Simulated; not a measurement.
# Gap against volume in Pnnm (COD entry) AlH3, size series (432 atoms)

The cell holds 432 atoms: 108 Al and 324 H. Its edges and angles: a = 16.354 Å, b = 14.860 Å, c = 17.419 Å, α = 90.0°, β = 90.0°, γ = 90.0°. It derives from AlH3 (Pnnm, COD entry), repeated 3×2×3. The starting structure: Pnnm (COD entry) AlH3 (cell 5.381, 7.356, 5.775, 90, 90, 90), 3 x 2 x 3 conventional cells; ideal positions.

Calculated with an electronic-structure code: Kohn-Sham DFT, PBE, PAW (set soft_2), plane waves; cutoff 420 eV, Γ point, fixed occupations. The relaxed cell was scaled evenly and the atoms were relaxed at each volume. The gap is that between the highest filled and the lowest empty Kohn-Sham level on the run's k-points.

| volume (Å³/atom) | gap (eV) |
| --- | --- |
| 8.8191 | 3.598 |
| 9.2111 | 3.491 |
| 9.5051 | 3.419 |
| 9.7990 | 3.325 |
| 10.093 | ? |
| 10.387 | 3.161 |

Task: Fit a straight line in ln V to the rows given and interpolate to the withheld row.

Worked fit:

A volume deformation potential makes the spacing linear in u = ln(V/V0), with V0 = 9.7990 Å³ the relaxed volume; v is the spacing.

```
u = ln(V/V0)  v (eV)
   -0.105360  3.5979
  -0.0618761  3.4912
  -0.0304588  3.4187
           0  3.3254
   0.0582689  3.1609
```

With n = 5: mean u = -0.0278853, mean v = 3.39882, Σ(u − ū)² = 0.015364, Σ(u − ū)(v − v̄) = -0.041160. Slope b = -0.041160 / 0.015364 = -2.6789; intercept a = v̄ − b ū = 3.3241.

At the withheld volume u = 0.02956, and v = a + b u.

Prediction at 10.093: 3.245 eV. The run gave 3.239 eV, so the fit is high by 0.0055 eV (0.17 % of the value).

The slope, -2.68 eV, says that the spacing narrows on expansion. Among the rows given, the largest miss of the fit is at 9.5051, by 0.013 eV (3.0 % of the range of the table).

Limits: The table spans 16 % in volume, wide for a linear law. Semilocal functionals tend to put gaps under measured ones. Only the Γ point is sampled. The mesh needn't hold the band edges.

Wall times in the study that this comes from, which may hold more runs than are used here (PBE, AlH3, 432 atoms, k-mesh 1×1×1, cutoff 420 eV), all on 4 threads of Intel Xeon 6975P-C (Granite Rapids), shared host:

| run | runs | wall time |
| --- | --- | --- |
| SCF and DOS | 1 | 63 s |
| relaxation of atoms | 5 | 91 s to 2.3 min each |

[Logs are printed without paths, hosts, clocks, repeated set-up lines and the standing remarks that a program may print on its own settings, such as how far it seeks lower states.]

[Hosts, paths, dates, database ids (printed as entryN), source tags and the programs' standing remarks are cut or masked in the printed files.]
